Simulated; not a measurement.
Records of electronic-structure calculations. Some values are withheld and marked by numbers in brackets.

**Magnetic state of EuCuSb from several starts**

Symmetry: P6_3/mmc, No. 194, hexagonal system. Conventional cell: a = 4.474 Å, b = 4.474 Å, c = 8.570 Å, α = 90.00°, β = 90.00°, γ = 120.00°. Nearest to Eu lie 6 Cu at 3.36 Å and 6 Sb at 3.36 Å. Nearest to Cu lie 3 Sb at 2.58 Å and 6 Eu at 3.36 Å. Nearest to Sb lie 3 Cu at 2.58 Å and 6 Eu at 3.36 Å. Farther neighbours are not listed.

```yaml
method: PBEsol with U = 4.8 eV on Eu f; plane-wave spin-polarised DFT, collinear, default PAW files, self-consistent single point (and 2 further levels or steps)
program: unnamed code
settings_of_one_run: cutoff 420 eV, 12×12×6 k-mesh, Fermi-Dirac occupations, smearing width 0.05 eV, start orbitals atoms, PAW set soft 2
cost: 7 runs, 22 min in all on 4 threads of Arm Neoverse V2, shared host (the runs of this entry)
notes: In doubt: couplings from runs with rigid moments are approximate, which bears on exchange couplings and what follows from them. The program’s warnings: filled band counts differ across k points. Functional: PBEsol with U = 4.8 eV on Eu f. The cell is a computed entry of a database, at its computed volume; whether it is the phase that this substance takes at low temperature was not checked, so the results belong to this structure alone. The 4f shell is half filled, so it carries no orbital moment to first order.
lowest_state_found: ferromagnetic (initial ferro ++)
largest_site_moment_in_that_state: [1]
net_moment_a_cell_in_that_state: 14.0 μB
next_state: antiferromagnetic, 2.20 meV a magnetic atom higher
```

Fill in the bracketed values.

[1] largest site moment in that state (EuCuSb): 6.93 μB. Of the runs that finished, the ferromagnetic state from the start «ferro ++» lies lowest, with moments up to 6.93 μB, 2.2 meV a magnetic atom below the next, an antiferromagnetic state.

[Logs and program files are shortened in this print: banners, set-up blocks, solver, clock and traceback lines can be left out without a mark of their own.]

[Logs are printed without paths, hosts, clocks, repeated set-up lines and the standing remarks that a program may print on its own settings, such as how far it seeks lower states.]

[Hosts, paths, dates, database ids (printed as entryN), source tags and the programs' standing remarks are cut or masked in the printed files.]

[Where a cell is said to come from a database of computed structures, the database is the Materials Project.]
